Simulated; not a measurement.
**H_Al (+1) in a 64-atom cell of AlH3 (R-3c)**

One charge state (+1) of a antisite in AlH3 (R-3c), run in a cell of 64 host atoms with 1 Al taken out and 1 H put in.

Method: plane-wave PAW DFT, r2SCAN; relaxation and single points of a defect supercell at fixed charge in a uniform background.

In doubt: warnings of the run leave room for a lower electronic state, so energies may not be the lowest and differences between runs may mislead.

**1. The starting structure**

The cell holds 64 atoms: 15 Al and 49 H. Cell: a = 9.361 Å, b = 9.361 Å, c = 9.361 Å, α = 56.5°, β = 56.5°, γ = 56.5°. It derives from AlH3 (space group R-3c). Nearest the centre at fractional (0.500, 0.500, 0.500): H58 at 0.00 Å, H13 at 1.71 Å, H38 at 1.71 Å, H23 at 1.71 Å, H56 at 1.71 Å, H28 at 1.71 Å, H43 at 1.71 Å, H52 at 3.20 Å. The cell carries charge +1.

As a file:

```xyz
64
Lattice="4.4308 2.5581 7.8394 -4.4308 2.5581 7.8394 0.0000 -5.1162 7.8394" Properties=species:S:1:pos:R:3 pbc="T T T"
Al    0.0000    0.0000    5.8795
Al    0.0000    0.0000    0.0000
H    -0.8253    1.1287    4.8996
H     1.3901    0.1504    4.8996
H     0.5648    1.2791    6.8595
H    -1.3901   -0.1504    6.8595
H     0.8253   -1.1287    6.8595
H    -0.5648   -1.2791    4.8996
Al    0.0000   -2.5581    9.7992
Al    0.0000   -2.5581    3.9197
H    -0.8253   -1.4295    8.8193
H     1.3901   -2.4077    8.8193
H     0.5648   -1.2791   10.7792
H    -1.3901   -2.7085   10.7792
H     0.8253   -3.6868   10.7792
H    -0.5648   -3.8372    8.8193
Al   -2.2154    1.2791    9.7992
Al   -2.2154    1.2791    3.9197
H    -3.0407    2.4077    8.8193
H    -0.8253    1.4295    8.8193
H    -1.6506    2.5581   10.7792
H    -3.6055    1.1287   10.7792
H    -1.3901    0.1504   10.7792
H    -2.7802    0.0000    8.8193
Al   -2.2154   -1.2791   13.7189
Al   -2.2154   -1.2791    7.8394
H    -3.0407   -0.1504   12.7390
H    -0.8253   -1.1287   12.7390
H    -1.6506    0.0000   14.6989
H    -3.6055   -1.4295   14.6989
H    -1.3901   -2.4077   14.6989
H    -2.7802   -2.5581   12.7390
Al    2.2154    1.2791    9.7992
Al    2.2154    1.2791    3.9197
H     1.3901    2.4077    8.8193
H     3.6055    1.4295    8.8193
H     2.7802    2.5581   10.7792
H     0.8253    1.1287   10.7792
H     3.0407    0.1504   10.7792
H     1.6506    0.0000    8.8193
Al    2.2154   -1.2791   13.7189
Al    2.2154   -1.2791    7.8394
H     1.3901   -0.1504   12.7390
H     3.6055   -1.1287   12.7390
H     2.7802    0.0000   14.6989
H     0.8253   -1.4295   14.6989
H     3.0407   -2.4077   14.6989
H     1.6506   -2.5581   12.7390
Al    0.0000    2.5581   13.7189
Al    0.0000    2.5581    7.8394
H    -0.8253    3.6868   12.7390
H     1.3901    2.7085   12.7390
H     0.5648    3.8372   14.6989
H    -1.3901    2.4077   14.6989
H     0.8253    1.4295   14.6989
H    -0.5648    1.2791   12.7390
Al    0.0000    0.0000   17.6386
H     0.0000    0.0000   11.7591
H    -0.8253    1.1287   16.6587
H     1.3901    0.1504   16.6587
H     0.5648    1.2791   18.6186
H    -1.3901   -0.1504   18.6186
H     0.8253   -1.1287   18.6186
H    -0.5648   -1.2791   16.6587
```

The host's dielectric constants go in as inputs: (5.03, 5.03, 5.22) for the electrons alone, (11.55, 11.55, 14.49) with the ions, computed on the host (DFPT, PBEsol, on the LDA cell), and a cell off the functional's own equilibrium shifts the ionic part.

The cell's shortest repeat is 8.9 Å.

Spin is on, and the cell's moment is fixed at 1 μB.

**2. Relaxation, r2SCAN**

Each atom starts 0.05 Å or so off its site in a random direction: a symmetric start keeps its symmetry, and would miss off-centre moves and Jahn–Teller distortions. Forces are taken at the zone centre alone. The cell holds 1 electron fewer than the neutral one, with a uniform background that keeps it neutral on the whole. The electron count is odd, so at least one spin is unpaired; this run locks the moment at 1 μB.

The input, qp1_M1.relax_smeared/input.yaml:

```yaml
crystal:
  lattice:
    - [2.21539426, 1.27905849, 3.91969988]
    - [-2.21539426, 1.27905849, 3.91969988]
    - [0.0, -2.55811693, 3.9196999]
  atoms:
    - { symbol: Al, position: [0.5, 0.5, 0.5] }
    - { symbol: Al, position: [0.0, 0.0, 0.0] }
    - { symbol: H, position: [0.3774695, 0.75, 0.1225305] }
    - { symbol: H, position: [0.75, 0.1225305, 0.3774695] }
    - { symbol: H, position: [0.8774695, 0.6225305, 0.25] }
    - { symbol: H, position: [0.25, 0.8774695, 0.6225305] }
    - { symbol: H, position: [0.6225305, 0.25, 0.8774695] }
    - { symbol: H, position: [0.1225305, 0.3774695, 0.75] }
  supercell: [2, 2, 2]
  defects: [{ substitution: { at: 57, symbol: H } }]
total_charge: 1
basis:
  ecutwfc: 500
  xc_grid: 2
hamiltonian:
  xc: r2scan
  pseudopotentials: { kind: paw, paw: { folder: soft_1 } }
kpoints:
  mp_grid: { grid: [1, 1, 1] }
magnetization:
  spin_polarized: true
  initial_magnetization: 1
  spin_locking: { lock_magnetization: hard }
scf:
  occupations: { method: fermi_dirac, width: 0.01 }
  max_iter: 60
output:
  forces: true
  charged_corrections:
    epsilon: [5.03, 5.03, 5.22]
    static_epsilon: [11.55, 11.55, 14.49]
relax:
  f_tol: 0.01
  max_steps: 80
  random_displacement: { amplitude: 0.05, seed: 2589 }
checkpoint:
  write: "../qp1_M1.relax_smeared.run"
  compress: false
  write_wavefunctions: true
  write_every: 100000
```

Started as:

```bash
$ dft run input.yaml --threads 4 --pin off --max-ram 7536MiB --backend cpu --events-out ev --progress --plain --runs-dir out
```

Numbers of over 12 decimals in the logs are rounded to 6 here.

The log of the run:

```text
[... repeated set-up lines and file paths are left out, and long positions are rounded to six places ...]
Warning: This run holds its total moment fixed (magnetization.spin_locking.lock_magnetization: hard) and mixes its density by anderson or broyden (scf.mixing.algorithm, typed or taken by auto). [...]
Engine: dft, aarch64-unknown-linux-gnu
Pseudopotentials: kind: paw
Pseudopotential: Al, paw, valence charge 3, recommended cutoff 500 eV (meta_gga), soft_1/Al.paw
Pseudopotential: H, paw, valence charge 1, recommended cutoff 500 eV (meta_gga), soft_1/H.paw
Functional definition: r2SCAN
  parameter k0 = 0.174
  parameter k1 = 0.065
  parameter a1 = 4.9479
  exchange = r2scan_x(k0 = k0, k1 = k1, a1 = a1)
  correlation = r2scan_c
Crystal: 64 atoms, lattice volume = 533.133 Å³
Basis set: ecut = 500 eV, 13517 PW (Γ), exchange–correlation on 144×144×144 points (8 copies of the dense FFT grid, shifted against one another)
Bands: 111, of which v1, the nominal top of the filled ones, is band 47 counted from 1 (46 counted from 0)
Symmetry: 1 space group operations
k-points: 1
Non-local potential: Al, projectors of the file, l = 0: 2, l = 1: 2, l = 2: 1
Non-local potential: H, projectors of the file, l = 0: 2, l = 1: 1
PAW form: soft (Blöchl's): semilocal exchange-correlation on the pseudo side does not see the compensation charge
PAW frozen core: Al, regenerated for the run's functional (the file was generated under x = pbe(κ = 0.804, μ = 0.219515), c = pbe(β = 0.066725))
PAW one-centre angular grid: Al, 302 points (default); XC on 160 Gauss nodes
PAW one-centre angular grid: H, 302 points (default); XC on 160 Gauss nodes
Starting moments: Σ|m| = 1 μB on 64 of 64 sites
Initial wavefunctions: pseudopotential atomic-orbital guess
Functional: x = r2scan, c = r2scan; τ floored in thin density (d = 2e-4 eV/Å³)
SCF iter   1: F=—  HF=-8885.880329 eV  |F-HF|=—  |Δ(HF+E_count)|=         —  Δρ=4.48e-2 (↑4.48e-2 ↓4.42e-2)  dr2=3.34e1  dr2_τ=7.72e-2  dr2_m=6.71e-2  M=1.000 μB ∫|m|=1.030 μB  β_m=1.20  ethr=3.10e-3  ⟨swp⟩=6.0  Hψ=1112  notcnv=0  defer=76
preconditioner: auto → Resta (q_TF=auto, 2.039 Å⁻¹)  ε∞=2.6  [insulator: Δε(μ)=0.204 eV  Ē_g=12.446 eV  σ=0.010 eV  W_gap=1.00  n_scr=64 (ndim 8)  ℏωp=15.5 eV  f_vac=0.000  D(μ)=0.01/eV (n_scr^D=0)  ε∞_Penn≈2.6]
spin=Collinear: Resta preconditioning applied to the charge; magnetization (m = ρ↑ − ρ↓) channel mixes plain (no charge-response kernel on spin).
SCF iter   2: F=—  HF=-8883.270430 eV  |F-HF|=—  |Δ(HF+E_count)|=    2.61e0  Δρ=3.14e-2 (↑3.14e-2 ↓3.12e-2)  dr2=1.65e1  dr2_τ=7.99e-2  dr2_m=5.49e-3  M=1.000 μB ∫|m|=1.218 μB  β_m=1.20  ethr=3.10e-3  ⟨swp⟩=3.0  Hψ=340  notcnv=0  defer=117  κ⁻¹=1.0e0(r=1)
SCF iter   3: F=—  HF=-8881.573556 eV  |F-HF|=—  |Δ(HF+E_count)|=    1.70e0  Δρ=9.67e-3 (↑9.67e-3 ↓6.50e-3)  dr2=2.31e0  dr2_τ=5.24e-3  dr2_m=7.34e-2  M=1.000 μB ∫|m|=1.757 μB  β_m=1.20  ethr=3.10e-3  ⟨swp⟩=2.5  Hψ=211  notcnv=0  defer=117  κ⁻¹=1.1e-2(r=2)
SCF iter   4: F=—  HF=-8881.532260 eV  |F-HF|=—  |Δ(HF+E_count)|=   4.13e-2  Δρ=7.74e-3 (↑7.74e-3 ↓5.12e-3)  dr2=1.33e0  dr2_τ=3.37e-3  dr2_m=4.06e-2  M=1.000 μB ∫|m|=1.770 μB  β_m=1.20  ethr=2.48e-3  ⟨swp⟩=1.5  Hψ=264  notcnv=0  defer=112  κ⁻¹=4.9e-3(r=3)
SCF iter   5: F=—  HF=-8881.499789 eV  |F-HF|=—  |Δ(HF+E_count)|=   3.25e-2  Δρ=2.89e-3 (↑2.70e-3 ↓2.89e-3)  dr2=1.71e-1  dr2_τ=1.09e-3  dr2_m=7.87e-3  M=1.000 μB ∫|m|=2.132 μB  β_m=1.20  ethr=1.43e-3  ⟨swp⟩=2.5  Hψ=216  notcnv=0  defer=112  κ⁻¹=1.7e-3(r=4)
SCF iter   6: F=—  HF=-8881.517933 eV  |F-HF|=—  |Δ(HF+E_count)|=   1.81e-2  Δρ=2.15e-3 (↑1.95e-3 ↓2.15e-3)  dr2=9.20e-2  dr2_τ=5.64e-4  dr2_m=4.86e-3  M=1.000 μB ∫|m|=2.260 μB  β_m=1.20  ethr=1.84e-4  ⟨swp⟩=2.0  Hψ=278  notcnv=0  defer=112  κ⁻¹=4.3e-4(r=5)
SCF iter   7: F=—  HF=-8881.535655 eV  |F-HF|=—  |Δ(HF+E_count)|=   1.77e-2  Δρ=9.89e-4 (↑8.99e-4 ↓9.89e-4)  dr2=2.47e-2  dr2_τ=1.15e-4  dr2_m=4.64e-4  M=1.000 μB ∫|m|=2.432 μB  β_m=1.20  ethr=9.90e-5  ⟨swp⟩=2.5  Hψ=219  notcnv=0  defer=112  κ⁻¹=1.7e-4(r=6)
SCF iter   8: F=—  HF=-8881.538178 eV  |F-HF|=—  |Δ(HF+E_count)|=   2.52e-3  Δρ=1.15e-3 (↑1.15e-3 ↓4.69e-4)  dr2=1.54e-2  dr2_τ=5.02e-5  dr2_m=1.66e-3  M=1.000 μB ∫|m|=2.494 μB  β_m=1.20  ethr=2.66e-5  ⟨swp⟩=2.0  Hψ=218  notcnv=0  defer=112  κ⁻¹=5.8e-5(r=7)
SCF iter   9: F=—  HF=-8881.540864 eV  |F-HF|=—  |Δ(HF+E_count)|=   2.69e-3  Δρ=9.87e-4 (↑9.87e-4 ↓3.55e-4)  dr2=1.17e-2  dr2_τ=3.98e-5  dr2_m=1.01e-3  M=1.000 μB ∫|m|=2.434 μB  β_m=1.20  ethr=1.66e-5  ⟨swp⟩=2.0  Hψ=198  notcnv=0  defer=112  κ⁻¹=3.8e-5(r=8)
SCF iter  10: F=—  HF=-8881.542662 eV  |F-HF|=—  |Δ(HF+E_count)|=   1.80e-3  Δρ=1.01e-3 (↑1.01e-3 ↓3.73e-4)  dr2=1.44e-2  dr2_τ=4.81e-5  dr2_m=8.19e-4  M=1.000 μB ∫|m|=2.257 μB  β_m=1.20  ethr=1.26e-5  ⟨swp⟩=2.0  Hψ=289  notcnv=0  defer=112  κ⁻¹=1.3e-5(r=8)
SCF iter  11: F=—  HF=-8881.542577 eV  |F-HF|=—  |Δ(HF+E_count)|=   8.52e-5  Δρ=9.98e-4 (↑9.98e-4 ↓3.80e-4)  dr2=1.40e-2  dr2_τ=4.82e-5  dr2_m=7.75e-4  M=1.000 μB ∫|m|=2.254 μB  β_m=1.20  ethr=1.26e-5  ⟨swp⟩=1.0  Hψ=110  notcnv=0  defer=112  κ⁻¹=1.1e-6(r=8)
SCF iter  12: F=—  HF=-8881.543383 eV  |F-HF|=—  |Δ(HF+E_count)|=   8.06e-4  Δρ=1.44e-3 (↑1.44e-3 ↓3.70e-4)  dr2=2.94e-2  dr2_τ=6.54e-5  dr2_m=1.83e-3  M=1.000 μB ∫|m|=2.245 μB  β_m=1.20  ethr=1.26e-5  ⟨swp⟩=2.0  Hψ=120  notcnv=0  defer=112  κ⁻¹=3.2e-6(r=8)
SCF iter  13: F=—  HF=-8881.542987 eV  |F-HF|=—  |Δ(HF+E_count)|=   3.96e-4  Δρ=3.04e-4 (↑3.04e-4 ↓2.76e-4)  dr2=1.29e-3  dr2_τ=1.48e-5  dr2_m=6.15e-5  M=1.000 μB ∫|m|=2.233 μB  β_m=1.20  ethr=1.26e-5  ⟨swp⟩=2.0  Hψ=217  notcnv=0  defer=112  κ⁻¹=3.0e-5(r=8)
SCF iter  14: F=—  HF=-8881.543661 eV  |F-HF|=—  |Δ(HF+E_count)|=   6.74e-4  Δρ=3.00e-4 (↑3.00e-4 ↓1.97e-4)  dr2=1.57e-3  dr2_τ=5.24e-6  dr2_m=1.29e-4  M=1.000 μB ∫|m|=2.259 μB  β_m=1.20  ethr=1.39e-6  ⟨swp⟩=2.0  Hψ=249  notcnv=0  defer=112  κ⁻¹=6.9e-5(r=8)
SCF iter  15: F=—  HF=-8881.543990 eV  |F-HF|=—  |Δ(HF+E_count)|=   3.29e-4  Δρ=3.41e-4 (↑3.41e-4 ↓1.18e-4)  dr2=1.58e-3  dr2_τ=3.50e-6  dr2_m=1.55e-4  M=1.000 μB ∫|m|=2.246 μB  β_m=1.20  ethr=1.39e-6  ⟨swp⟩=2.0  Hψ=195  notcnv=0  defer=112  κ⁻¹=6.1e-5(r=8)
SCF iter  16: F=—  HF=-8881.544181 eV  |F-HF|=—  |Δ(HF+E_count)|=   1.91e-4  Δρ=2.60e-4 (↑2.60e-4 ↓1.26e-4)  dr2=8.46e-4  dr2_τ=2.65e-6  dr2_m=1.03e-4  M=1.000 μB ∫|m|=2.207 μB  β_m=1.20  ethr=1.39e-6  ⟨swp⟩=2.0  Hψ=218  notcnv=0  defer=112  κ⁻¹=1.1e-4(r=8)
SCF iter  17: F=—  HF=-8881.544363 eV  |F-HF|=—  |Δ(HF+E_count)|=   1.82e-4  Δρ=2.22e-4 (↑2.22e-4 ↓1.42e-4)  dr2=6.09e-4  dr2_τ=2.28e-6  dr2_m=9.26e-5  M=1.000 μB ∫|m|=2.193 μB  β_m=1.20  ethr=9.09e-7  ⟨swp⟩=2.0  Hψ=188  notcnv=0  defer=112  κ⁻¹=4.3e-3(r=7)
[...]
relax step  35: F+E_penalty+E_count = -8890.23632868 eV  Δ(F+E_penalty+E_count) = -2.102e-4 eV  max|allowed force component| = 1.034e-2 eV/Å  Δτ_max = 0.0193 Å  (6 SCF iters, dr2 threshold 2.79e-7 eV, accepted)
SCF iter   1: F=—  HF=-8890.236326 eV  |F-HF|=—  |Δ(HF+E_count)|=         —  Δρ=1.77e-4 (↑1.73e-4 ↓1.77e-4)  dr2=3.19e-4  dr2_τ=6.50e-6  dr2_m=7.63e-8  M=1.000 μB ∫|m|=1.222 μB  β_m=1.20  ethr=2.92e-6  ⟨swp⟩=4.0  Hψ=470  notcnv=0  defer=116
SCF iter   2: F=—  HF=-8890.236335 eV  |F-HF|=—  |Δ(HF+E_count)|=   8.79e-6  Δρ=1.24e-4 (↑1.23e-4 ↓1.24e-4)  dr2=1.55e-4  dr2_τ=2.14e-6  dr2_m=2.14e-9  M=1.000 μB ∫|m|=1.222 μB  β_m=1.20  ethr=3.43e-7  ⟨swp⟩=1.0  Hψ=256  notcnv=0  defer=116  κ⁻¹=1.0e0(r=1)
SCF iter   3: F=—  HF=-8890.236338 eV  |F-HF|=—  |Δ(HF+E_count)|=   3.27e-6  Δρ=2.04e-5 (↑2.03e-5 ↓2.04e-5)  dr2=4.69e-6  dr2_τ=6.24e-8  dr2_m=6.09e-9  M=1.000 μB ∫|m|=1.222 μB  β_m=1.20  ethr=1.66e-7  ⟨swp⟩=2.0  Hψ=166  notcnv=0  defer=116  κ⁻¹=2.9e-2(r=2)
SCF iter   4: F=—  HF=-8890.236441 eV  |F-HF|=—  |Δ(HF+E_count)|=   1.02e-4  Δρ=8.49e-6 (↑8.49e-6 ↓8.18e-6)  dr2=1.28e-6  dr2_τ=8.01e-9  dr2_m=5.41e-10  M=1.000 μB ∫|m|=1.222 μB  β_m=1.20  ethr=5.05e-9  ⟨swp⟩=1.5  Hψ=129  notcnv=0  defer=116  κ⁻¹=2.2e-3(r=3)
SCF iter   5: F=—  HF=-8890.236441 eV  |F-HF|=—  |Δ(HF+E_count)|=   1.56e-7  Δρ=1.90e-6 (↑1.84e-6 ↓1.90e-6)  dr2=6.71e-8  dr2_τ=8.08e-10  dr2_m=1.45e-9  M=1.000 μB ∫|m|=1.222 μB  β_m=1.20  ethr=1.08e-10  ⟨swp⟩=2.0  Hψ=521  notcnv=0  κ⁻¹=1.5e-4(r=4)
SCF iter   6: F=-8890.236441 eV  HF=-8890.236441 eV  |F-HF|=1.36e-8  |Δ(HF+E_count)|=   2.91e-8  Δρ=1.06e-6 (↑1.03e-6 ↓1.06e-6)  dr2=2.71e-8  dr2_τ=1.77e-10  dr2_m=4.12e-11  M=1.000 μB ∫|m|=1.222 μB  ethr=7.22e-11  ⟨swp⟩=3.0  Hψ=412  notcnv=0
SCF 36 converged in 6 iterations: F = -8890.236441 eV  dr2 = 2.71e-8
relax step  36: F+E_penalty+E_count = -8890.23644095 eV  Δ(F+E_penalty+E_count) = -1.123e-4 eV  max|allowed force component| = 5.280e-3 eV/Å  Δτ_max = 0.0082 Å  (6 SCF iters, accepted)
NSCF: frozen V_eff on 1 k-points
the band table was solved once a step of the walk had ended and its energy, with any forces and stress, was formed, with the checks that follow a solve (1369 applications of the Hamiltonian). They found nothing against the state; [...]
iter 1 solved again at ethr=2.91e-11 eV; its pass at ethr=3.10e-3 eV (dr2=2.70e-8 eV) is discarded
SCF iter   1: F=—  HF=-8890.236441 eV  |F-HF|=—  |Δ(HF+E_count)|=         —  Δρ=1.06e-6 (↑1.03e-6 ↓1.06e-6)  dr2=2.71e-8  dr2_τ=1.77e-10  dr2_m=4.18e-11  M=1.000 μB ∫|m|=1.222 μB  β_m=1.20  ethr=2.91e-11  ⟨swp⟩=1.0  Hψ=620  notcnv=0
SCF iter   2: F=-8890.236441 eV  HF=-8890.236441 eV  |F-HF|=9.34e-9  |Δ(HF+E_count)|=   6.86e-9  Δρ=7.72e-7 (↑7.72e-7 ↓7.70e-7)  dr2=1.50e-8  dr2_τ=9.38e-11  dr2_m=2.20e-12  M=1.000 μB ∫|m|=1.222 μB  ethr=2.91e-11  ⟨swp⟩=2.0  Hψ=323  notcnv=0
SCF 37 converged in 2 iterations: F = -8890.236441 eV  dr2 = 1.50e-8
NSCF: frozen V_eff on 1 k-points
the band table was solved once a step of the walk had ended and its energy, with any forces and stress, was formed, with the checks that follow a solve (896 applications of the Hamiltonian). They found nothing against the state; [...]
SCF converged after 2 iterations
Stability not checked: this state was not tested for a lower state beside it, because the mixer in use, unlike msr1, does not test its closes by its own steps (another_mixer; see scf.mixing.algorithm and scf.lower_state_search)
Magnetization: 1.0000 μB (47.0000 up, 46.0000 down)
Absolute magnetization: 1.2222 μB (∫|ρ↑−ρ↓|, with the PAW one-centre terms)
Spin contamination: 0.0018 ħ² per cell (⟨S²⟩ above its minimum at these occupations)
Per-site moments (μB) at R_I (Å): [(0.015142, 0.706429), (0.011474, 0.683911), (0.000550826, 0.701623), [... 61 left out ...]
Free energy (F): -8890.236441 eV
Harris-Foulkes:  -8890.236441 eV  (|F-HF|=9.34e-9)
Internal energy: -8890.236441 eV  (E = F + TS)
E sigma→0 (E₀):  -8890.236441 eV
Fermi energy:    3.692844 (↑ 4.263635, ↓ 2.280747) eV
--- Per-component energies (eV) ---
  E_band       = -251.454921
  E_kinetic    = 1043.120164
  E_local      = -780.132419  (includes V_loc(G=0)·N_el)
  E_nonlocal   = 162.277348
  E_hartree    = 229.876232
  E_xc         = -973.721454
  E_vxc        = -1091.368159  (∫ρ·V_xc dr)
  E_paw        = -7153.907382  (= ΣΔE_a)
  E_vpaw       = -90.549897  (= ΣTr[D̂ρ^β])
  E_aug_tail   = -0.004017  (compensation charges beyond the density's cutoff)
  E_vtau       = 45.449225  (kinetic-family band-sum trace: ∫τ·v_τ [+ j·A + Jᵃ·Aᵃ] dr)
  E_ewald      = -1416.843292
  E_core_change = -0.901621  (= ΣΔE_core)
  E_smearing   = -0.000000  (= −TS)
  E_closure    = -0.000000  (closes the sum)
  E_deformation_potential = 9.851600  (in the stress; not in F)
  Σ components = -8890.236441   (vs F -8890.236441, Δ=0.00e0)
--- Forces (eV/Å), atoms counted from 1 ---
  atom   1  Al    -0.00141769    -0.00023378     0.00009984
  atom   2  Al     0.00269582     0.00212594    -0.00138185
  [... 10 atoms left out ...]
  atom  13  H     -0.00345250    -0.00458668    -0.00363557
  atom  14  H     -0.00068412    -0.00067637    -0.00058075
  [... 8 atoms left out ...]
  atom  23  H     -0.00045901     0.00139129    -0.00262901
  [... 3 atoms left out ...]
  atom  27  H      0.00137448    -0.00038073     0.00004638
  atom  28  H      0.00063712    -0.00004286    -0.00140595
  [... 9 atoms left out ...]
  atom  38  H      0.00528287     0.00463490     0.00407959
  atom  39  H      0.00081125    -0.00046015     0.00026363
  [... 3 atoms left out ...]
  atom  43  H      0.00045582     0.00042824     0.00284269
  [... 12 atoms left out ...]
  atom  56  H     -0.00324418     0.00121926    -0.00139478
  [... 1 atom left out ...]
  atom  58  H      0.00141122    -0.00242590     0.00513548
  [... 6 atoms left out ...]
  max |Σ_I F_I| component: 8.12e-5 eV/Å
--- Charged-cell corrections in eV (Makov–Payne, q = +1.000 e, ε = [11.550, 11.550, 14.490]) ---
  F (periodic)     = -8890.236441  (uncorrected; the corrections below are reported, never added to it)
  E_corr1          = +0.205846  (monopole, q²α_M/2ε̄L, of the cell on which ε is isotropic)
  F Makov-Payne    = -8890.030595  (F + E_corr1; no measured alignment; for a localised charge, not one spread in a band: unchecked)
  no potential alignment in this run, which stands beside a crystal: run the host's input off dft write-host-input, and read the two finished runs by dft place-levels (neither reads a slab, a wire or a sheet, whose cell leaves a vacuum)
--- Band table (eV) ---
  k-point 0 ↑: bands = ["-8.4343", "-6.8518", "-6.6896", "-6.3582", [... 103 left out ...] "12.9802", "13.0841", "13.3067", "13.5697"]
  k-point 0 ↓: bands = ["-8.3672", "-6.8025", "-6.6396", "-6.2960", [... 103 left out ...] "13.0210", "13.1346", "13.3535", "13.6286"]
--- Relaxed structure (36 steps of the walk, 34 accepted, 0 SCFs on fresh bases) ---
  F+E_penalty+E_count = -8890.23644095 eV   max|allowed force component| = 5.280e-3 eV/Å
  atoms:
    - { symbol: Al, position: [0.251445, 0.243575, 0.252938] }
    - { symbol: Al, position: [0.016420, -0.023483, 0.018037] }
    [... 10 atoms left out ...]
    - { symbol: H, position: [0.575988, 0.455337, 0.326752] }
    - { symbol: H, position: [0.130159, 0.434253, 0.808610] }
    [... 8 atoms left out ...]
    - { symbol: H, position: [0.308764, 0.609605, 0.452071] }
    [... 3 atoms left out ...]
    - { symbol: H, position: [0.195495, 0.863563, 0.566834] }
    - { symbol: H, position: [0.362818, 0.542870, 0.654784] }
    [... 9 atoms left out ...]
    - { symbol: H, position: [0.668087, 0.465267, 0.283760] }
    - { symbol: H, position: [0.805435, 0.128352, 0.446392] }
    [... 3 atoms left out ...]
    - { symbol: H, position: [0.410385, 0.504800, 0.719874] }
    [... 12 atoms left out ...]
    - { symbol: H, position: [0.534764, 0.706341, 0.421799] }
    [... 1 atom left out ...]
    - { symbol: H, position: [0.517536, 0.713541, 0.347263] }
    [... 6 atoms left out ...]
```

It took 8.6 min on 4 threads of Arm Neoverse V1, shared host; peak memory 1.1 GiB; 34 min of CPU time.

[end of part 1 of 2]

[Logs are printed without paths, hosts, clocks, repeated set-up lines and the standing remarks that a program may print on its own settings, such as how far it seeks lower states.]

[Hosts, paths, dates, database ids (printed as entryN), source tags and the programs' standing remarks are cut or masked in the printed files.]

[A defect's name tells the site on which it was built; relaxed atoms can leave that site.]

[For some hosts the program warned that the k-mesh of the response run may be too coarse for force constants and the static dielectric constant; such warnings are not shown here.]
